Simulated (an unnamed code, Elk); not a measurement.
# BeI2 (model structure) sheet: optical absorption, part 2 of 2

A sheet has no bulk dielectric constant, so the results for BeI2 (model structure) are given per area. The cell was made here by substitution or stacking, whether or not such a phase is known. The cell is first relaxed with the unnamed code.

Elk 11.2.3 (patched build); DFT, PBE, all-electron APW+lo, Dirac cores, scalar-relativistic bands, independent-particle optical response without local fields.

So far: Set-up; Relaxation.

## Step 3: Ground state

The self-consistent density comes first; it also tells whether there is a gap, which decides the occupations and the need for a Drude term.

This step: DFT, PBE, all-electron APW+lo, Dirac cores, scalar-relativistic bands, ground state (Elk 11.2.3 (patched build)).

The cell differs from the one that the last finished run ended in (c 30.015 → 19.440 Å).

The input, elk.in:

```
tasks
  0
  120

xctype
  20

nempty
  12

lorbcnd
  .true.

rgkmax
  7.0

swidth
  0.0018375

maxscl
  100

epsengy
  1e-05

sppath
  './'

avec
  7.273197012272 -0.000000000055 0.000000000000
  -3.636598506089 6.298773379384 0.000000000000
  0.000000000000 0.000000000000 36.736275862725

atoms
  2
  'I.in'
  2
  0.000000000000 0.000000000000 0.577837011200   0.000 0.000 0.000
  0.666666666667 0.333333333333 0.422162988800   0.000 0.000 0.000
  'Be.in'
  1
  0.333333333333 0.666666666667 0.500000000000   0.000 0.000 0.000

ngridk
  10 10 1

vkloff
  0.2500 0.5000 0.0000
```

Run with:

```sh
OMP_NUM_THREADS=2 elk
```

Numbers of over 12 decimals in the logs are rounded to 6 here.

Log:

```text
┌─────────────────────────┐
│ Elk code version 11.2.3 │
└─────────────────────────┘

All units are atomic (Hartree, Bohr, etc.)

┌─────────────────────────────────────────────────┐
│ Ground-state run starting from atomic densities │
└─────────────────────────────────────────────────┘

Lattice vectors :
   7.273197012     -0.5500000000E-10   0.000000000
  -3.636598506       6.298773379       0.000000000
   0.000000000       0.000000000       36.73627586

Reciprocal lattice vectors :
  0.8638821823      0.4987626105      -0.000000000
  0.7543297268E-11  0.9975252210      -0.000000000
  -0.000000000      -0.000000000      0.1710349011

Unit cell volume      :    1682.970342
Brillouin zone volume :   0.1473883451

Muffin-tin inner radius fraction :   0.1000000000E-01

Nuclei treated as point charges

Species : 1 (I)
 parameters loaded from : I.in
 name : iodine
 nuclear charge    :   -53.00000000
 electronic charge :    53.00000000
 atomic mass :    231332.6972
 muffin-tin radius :    2.600000000
 number of radial points in muffin-tin :   1193
 inner part over the whole radius :   0.9964907323E-02
 number on inner part of muffin-tin    :    851
 approximate nuclear radius :   0.9002358621E-04
 number of mesh points to nuclear radius :    431
 atomic positions (lattice), magnetic fields (Cartesian) :
  1 :  -0.33333333  0.33333333  0.07783701    0.00000000  0.00000000  0.00000000
  2 :   0.33333333 -0.33333333 -0.07783701    0.00000000  0.00000000  0.00000000

Species : 2 (Be)
 parameters loaded from : Be.in
 name : beryllium
 nuclear charge    :   -4.000000000
 electronic charge :    4.000000000
 atomic mass :    16428.20280
 muffin-tin radius :    1.800000000
 number of radial points in muffin-tin :    593
 inner part over the whole radius :   0.9826427374E-02
 number on inner part of muffin-tin    :    403
 approximate nuclear radius :   0.4290726161E-04
 number of mesh points to nuclear radius :    156
 atomic positions (lattice), magnetic fields (Cartesian) :
  1 :   0.00000000  0.00000000  0.00000000    0.00000000  0.00000000  0.00000000

Total number of atoms per unit cell :    3
Total muffin-tin volume :    171.6733778
 ratio of muffin-tin to unit cell volume :   0.1020061813

Spin treatment :
 spin-unpolarised

Number of Bravais lattice symmetries :   24
Number of crystal symmetries         :   12
Crystal has inversion symmetry
Real symmetric eigensolver will be used

k-point grid :     10    10     1
k-point offset :   0.2500000000      0.5000000000       0.000000000
k-point set is reduced with full crystal symmetry group
Total number of k-points :       55

Muffin-tin radius times maximum |G+k| :    7.000000000
 using average radius
Maximum |G+k| for APW functions       :    3.000000000
Maximum (1/2)|G+k|²                   :    4.500000000
Maximum |G| for potential and density :    12.00000000
Constant for pseudocharge density :    8
 order of it for each species :   15  15
 order of it for pair densities of each species (exact exchange by exxq0 0: 15) :   12   4
Radial integration step length :    1

G-vector grid sizes :     28    28   144
Number of G-vectors :    48957

Maximum angular momentum used for
 APW functions            :    8
 outer part of muffin-tin :    6
 inner part of muffin-tin :    2

Total nuclear charge    :   -110.0000000
Total core charge       :    74.00000000
Total valence charge    :    36.00000000
Total excess charge     :    0.000000000
Total electronic charge :    110.0000000

Effective Wigner radius, rₛ :    1.540039013

Number of empty states         :     36
Total number of valence states :     55
Total number of core states    :     74

Conduction state local-orbitals added automatically
Third-order local-orbitals added for an l without core states : F
Total number of local-orbitals :    181

Exchange-correlation functional :     20     0     0
 Perdew-Burke-Ernzerhof, Phys. Rev. Lett. 77, 3865 (1996)
 gradient requirement :    1
 generalised gradient approximation (GGA)

Smearing type :    3
 Fermi-Dirac
Smearing width :   0.1837500000E-02
Effective electronic temperature (K) :    580.2366081

Mixing type :    3
 Broyden mixing, J. Phys. A: Math. Gen. 17, L317 (1984)

Kohn-Sham potential initialised from atomic data

┌──────────────────────────────┐
│ Self-consistent loop started │
└──────────────────────────────┘

┌─────────────────┐
│ Loop number : 1 │
└─────────────────┘

Energies :
 Fermi                       :    -0.115444
 sum of occupied eigenvalues :     -8713.6889243738
 electron kinetic            :      15105.099857113
 core electron kinetic       :      14725.542704628
 Coulomb                     :     -28992.437617563
 Coulomb potential           :     -23335.228565672
 nuclear-nuclear             :      1422.1143298168
 electron-nuclear            :     -37499.750641073
 Hartree                     :      7085.1986936937
 Madelung                    :     -17324.823334727
 xc potential                :     -483.56021581398
 exchange                    :     -360.28615063793
 correlation                 :     -5.869924
 electron entropic           :    -0.41495077353375E-11
 total energy                :     -14253.493834952

Density of states at Fermi energy :   0.5438741921E-07
 (states/Hartree/unit cell)

Estimated indirect band gap :   0.8709468801E-01
 from k-point 45 to k-point 23
Estimated direct band gap   :   0.1039358528
 at k-point 23

Charges :
 core                        :    74.00000000
 valence                     :    36.00000000
 interstitial                :    5.656631482
 muffin-tins (core leakage)
  species : 1 (I)
   atom 1                    :    50.87780669     (  0.2022189950E-03)
   atom 2                    :    50.87780669     (  0.2022189950E-03)
  species : 2 (Be)
   atom 1                    :    2.587755140     (  0.1106692746E-02)
 total in muffin-tins        :    104.3433685
 total calculated charge     :    109.9982959
 total charge                :    110.0000000
 error                       :   0.1704125973E-02

┌─────────────────┐
│ Loop number : 2 │
└─────────────────┘

Energies :
 Fermi                       :    -0.114838
 sum of occupied eigenvalues :     -8713.6344787766
 electron kinetic            :      15102.881373415
 core electron kinetic       :      14723.841416554
 Coulomb                     :     -28992.452359756
 Coulomb potential           :     -23335.266733514
 nuclear-nuclear             :      1422.1143298168
 electron-nuclear            :     -37499.741158914
 Hartree                     :      7085.1744693418
 Madelung                    :     -17324.818992999
 xc potential                :     -481.24911867729
 exchange                    :     -360.28746881178
 correlation                 :     -5.869893
 electron entropic           :    -0.41482055863870E-11
 total energy                :     -14255.728348243

Density of states at Fermi energy :   0.5436713022E-07
 (states/Hartree/unit cell)

Estimated indirect band gap :   0.8728719229E-01
 from k-point 45 to k-point 23
Estimated direct band gap   :   0.1041432227
 at k-point 23

Charges :
 core                        :    74.00000000
 valence                     :    36.00000000
 interstitial                :    5.654519515
 muffin-tins (core leakage)
  species : 1 (I)
   atom 1                    :    50.87951334     (  0.2021741255E-03)
   atom 2                    :    50.87951334     (  0.2021741255E-03)
  species : 2 (Be)
   atom 1                    :    2.586453796     (  0.1106411544E-02)
 total in muffin-tins        :    104.3454805
 total calculated charge     :    109.9982968
 total charge                :    110.0000000
 error                       :   0.1703203665E-02

RMS change in Kohn-Sham potential (target) :    4.793098483     (  0.1000000000E-05)
Absolute change in total energy (target)   :    2.234513291     (  0.1000000000E-04)

[... 13 loops left out ...]

┌──────────────────┐
│ Loop number : 16 │
└──────────────────┘

Energies :
 Fermi                       :    -0.58804360438180E-01
 sum of occupied eigenvalues :     -8707.3188712742
 electron kinetic            :      15105.669240385
 core electron kinetic       :      14724.733819932
 Coulomb                     :     -28992.397113805
 Coulomb potential           :     -23334.982223768
 nuclear-nuclear             :      1422.1143298168
 electron-nuclear            :     -37499.821757765
 Hartree                     :      7085.3103141436
 Madelung                    :     -17324.906001921
 xc potential                :     -478.00588789090
 exchange                    :     -360.33856896959
 correlation                 :     -5.868778
 electron entropic           :    -0.41482330019923E-11
 total energy                :     -14252.935220645

Density of states at Fermi energy :   0.5417320648E-07
 (states/Hartree/unit cell)

Estimated indirect band gap :   0.9511621457E-01
 from k-point 45 to k-point 23
Estimated direct band gap   :   0.1119687696
 at k-point 23

Charges :
 core                        :    74.00000000
 valence                     :    36.00000000
 interstitial                :    5.523655940
 muffin-tins (core leakage)
  species : 1 (I)
   atom 1                    :    50.96301197     (  0.2005544121E-03)
   atom 2                    :    50.96301197     (  0.2005544121E-03)
  species : 2 (Be)
   atom 1                    :    2.550320129     (  0.1064056248E-02)
 total in muffin-tins        :    104.4763441
 total calculated charge     :    109.9983639
 total charge                :    110.0000000
 error                       :   0.1636092649E-02

RMS change in Kohn-Sham potential (target) :   0.4598740275E-07 (  0.1000000000E-05)
Absolute change in total energy (target)   :   0.5644067642E-05 (  0.1000000000E-04)

Convergence targets achieved

┌──────────────────┐
│ Loop number : 17 │
└──────────────────┘

Energies :
 Fermi                       :    -0.58804361294380E-01
 sum of occupied eigenvalues :     -8707.3188707676
 electron kinetic            :      15105.669239765
 core electron kinetic       :      14724.733819467
 Coulomb                     :     -28992.397113054
 Coulomb potential           :     -23334.982222866
 nuclear-nuclear             :      1422.1143298168
 electron-nuclear            :     -37499.821757114
 Hartree                     :      7085.3103142433
 Madelung                    :     -17324.906001621
 xc potential                :     -478.00588766695
 exchange                    :     -360.33856895508
 correlation                 :     -5.868778
 electron entropic           :    -0.41482330020713E-11
 total energy                :     -14252.935220500

Density of states at Fermi energy :   0.5417320645E-07
 (states/Hartree/unit cell)

Estimated indirect band gap :   0.9511621364E-01
 from k-point 45 to k-point 23
Estimated direct band gap   :   0.1119687684
 at k-point 23

Charges :
 core                        :    74.00000000
 valence                     :    36.00000000
 interstitial                :    5.523655916
 muffin-tins (core leakage)
  species : 1 (I)
   atom 1                    :    50.96301198     (  0.2005544134E-03)
   atom 2                    :    50.96301198     (  0.2005544134E-03)
  species : 2 (Be)
   atom 1                    :    2.550320130     (  0.1064056248E-02)
 total in muffin-tins        :    104.4763441
 total calculated charge     :    109.9983639
 total charge                :    110.0000000
 error                       :   0.1636092648E-02

┌──────────────────────────────┐
│ Self-consistent loop stopped │
└──────────────────────────────┘

Warning : core states of species 1 leak from the muffin-tin :   0.2005544134E-03

Warning : core states of species 2 leak from the muffin-tin :   0.1064056248E-02

Wrote STATE.OUT
```

This step gave:

```
total energy           : -14253 Ha
Fermi energy           : -1.600 eV
DOS at the Fermi level : 1.99e-9 states/eV/cell
gap on the k-mesh      : 2.588 eV
direct gap on the mesh : 3.047 eV
```

There is a gap, 2.59 eV on this mesh (points off the mesh can give less), so no carriers' term is needed.

## Step 4: Independent particles

With the density converged, the vertical transitions are summed over the zone.

This step: DFT, PBE, all-electron APW+lo, Dirac cores, scalar-relativistic bands, independent-particle optical response without local fields (Elk 11.2.3 (patched build)).

elk.in, as its differences from that of step 3:

```diff
@@ -1,4 +1,7 @@
 tasks
-  0
-  120
+  121
+
+optcomp
+  1 1
+  3 3
 
@@ -17,9 +20,7 @@
 swidth
-  0.0018375
+  0.0055124
 
-maxscl
-  100
-
-epsengy
-  1e-05
+wplot
+  400 100 0
+  0.0 0.55124
```

Run with:

```sh
OMP_NUM_THREADS=2 elk
```

Log:

```text
┌─────────────────────────────────┐
│ Elk code version 11.2.3 started │
└─────────────────────────────────┘

Info(readinput): the functional depends on the density's gradient
 muffin-tin radial points multiplied by    2.00000
 (not where nrmtscf is given)

┌────────────────────┐
│ Current task : 121 │
└────────────────────┘

Info(findsymcrys): atomic basis shift (lattice) :
  0.6666666667      0.3333333333      0.5000000000
See GEOMETRY.OUT for new atomic positions

Info(dielectric):
 dielectric tensor written to EPSILON_ij.OUT
 optical conductivity written to SIGMA_ij.OUT
 for components
  i = 1, j = 1
  i = 3, j = 3

┌──────────────────┐
│ Elk code stopped │
└──────────────────┘
```

This step gave:

| Quantity | Value |
| --- | --- |
| static polarisability along x | 2.971 Å |

Sum at mesh points, not converged in k; values under the direct gap are tails of Lorentzian lines. Table of absorbance of the free sheet, E ∥ x by photon energy; read off at these points:

photon energy (eV), absorbance of the free sheet, E ∥ x (%) and a bar:
```
     0.00        0.0 
     0.50        0.0 
     1.00        0.0 
     1.50        0.1 
     2.00        0.1 
     2.50        0.2 
     3.00        0.6 #
     3.50        2.0 ###
     4.00        4.4 ######
     4.50       12.7 ##################
     4.80       20.4 #############################
     5.00       18.4 ##########################
     5.25       21.3 ##############################
     5.50       19.7 ############################
     6.00       16.0 #######################
     6.50       18.0 #########################
     7.00       12.3 #################
     7.50       10.3 ##############
     8.00        8.8 ############
     8.50        8.8 ############
     9.00       10.5 ###############
     9.50        8.0 ###########
    10.00        7.3 ##########
    10.50        8.1 ###########
    11.00        7.1 ##########
    11.50        5.8 ########
    12.00        5.6 ########
    12.50        5.3 #######
    13.00        4.2 ######
    13.50        3.9 ######
    14.00        3.5 #####
    14.50        3.3 #####
```

Sum at mesh points, not converged in k; values under the direct gap are tails of Lorentzian lines. Table of Im polarisability per area, E ∥ x by photon energy; read off at these points:

photon energy (eV), Im polarisability per area, E ∥ x (Å) and a bar:
```
     0.00       0.00 
     0.50       0.01 
     1.00       0.03 
     1.50       0.05 
     2.00       0.08 
     2.50       0.14 
     3.00       0.32 #
     3.50       0.93 ###
     4.00       1.84 ######
     4.50       5.15 ##################
     4.80       8.57 ##############################
     5.00       7.20 #########################
     5.25       8.28 #############################
     5.50       7.10 #########################
     6.00       5.04 ##################
     6.50       5.36 ###################
     7.00       3.18 ###########
     7.50       2.42 ########
     8.00       1.89 #######
     8.50       1.80 ######
     9.00       2.06 #######
     9.50       1.44 #####
    10.00       1.24 ####
    10.50       1.32 #####
    11.00       1.10 ####
    11.50       0.84 ###
    12.00       0.78 ###
    12.50       0.71 ##
    13.00       0.53 ##
    13.50       0.48 ##
    14.00       0.41 #
    14.50       0.36 #
```

The absorbance of the free sheet, E ∥ x has its highest peak at 5.25 eV. 

## Step 5: Outcome

```
static polarisability along x : 2.97 Å
```

In words: At this level (PBE, independent particles) the BeI2 sheet has a static in-plane polarisability of 2.97 Å and absorbs 0.2 % of green light at normal incidence. On the mesh the gap is 2.59 eV and the least direct gap 3.05 eV, so on this mesh the band edges lie at different points. Excitons and phonon-assisted transitions are missing, and so are local fields; PBE gaps are as a rule too small, which pulls the onset down and the polarisability up. Spin-orbit coupling is left out although heavy atoms are present. In the base run the cell is 19.4 Å high, and the in-plane polarisability is (ε − 1) times that height over 4π; a run in another cell uses its own height. The mesh misses the corner K of the hexagonal zone, so gaps read from it can be too wide where band edges lie there. The sum runs over mesh points 0.19 Å⁻¹ apart with no interpolation, so peaks are partly noise of the mesh and static values carry its error. The mesh is shifted off Γ, so gaps read from it can miss the band edges. Besides steps told in other documents, this task had 1 run with a known fault of program or setting; those not told in a step above aren't shown.

[Machine, clock and banner lines and Python warnings are left out of the logs.]

[Logs are printed without paths, hosts, clocks, repeated set-up lines and the standing remarks that a program may print on its own settings, such as how far it seeks lower states.]

[Hosts, paths, dates, database ids (printed as entryN), source tags and the programs' standing remarks are cut or masked in the printed files.]
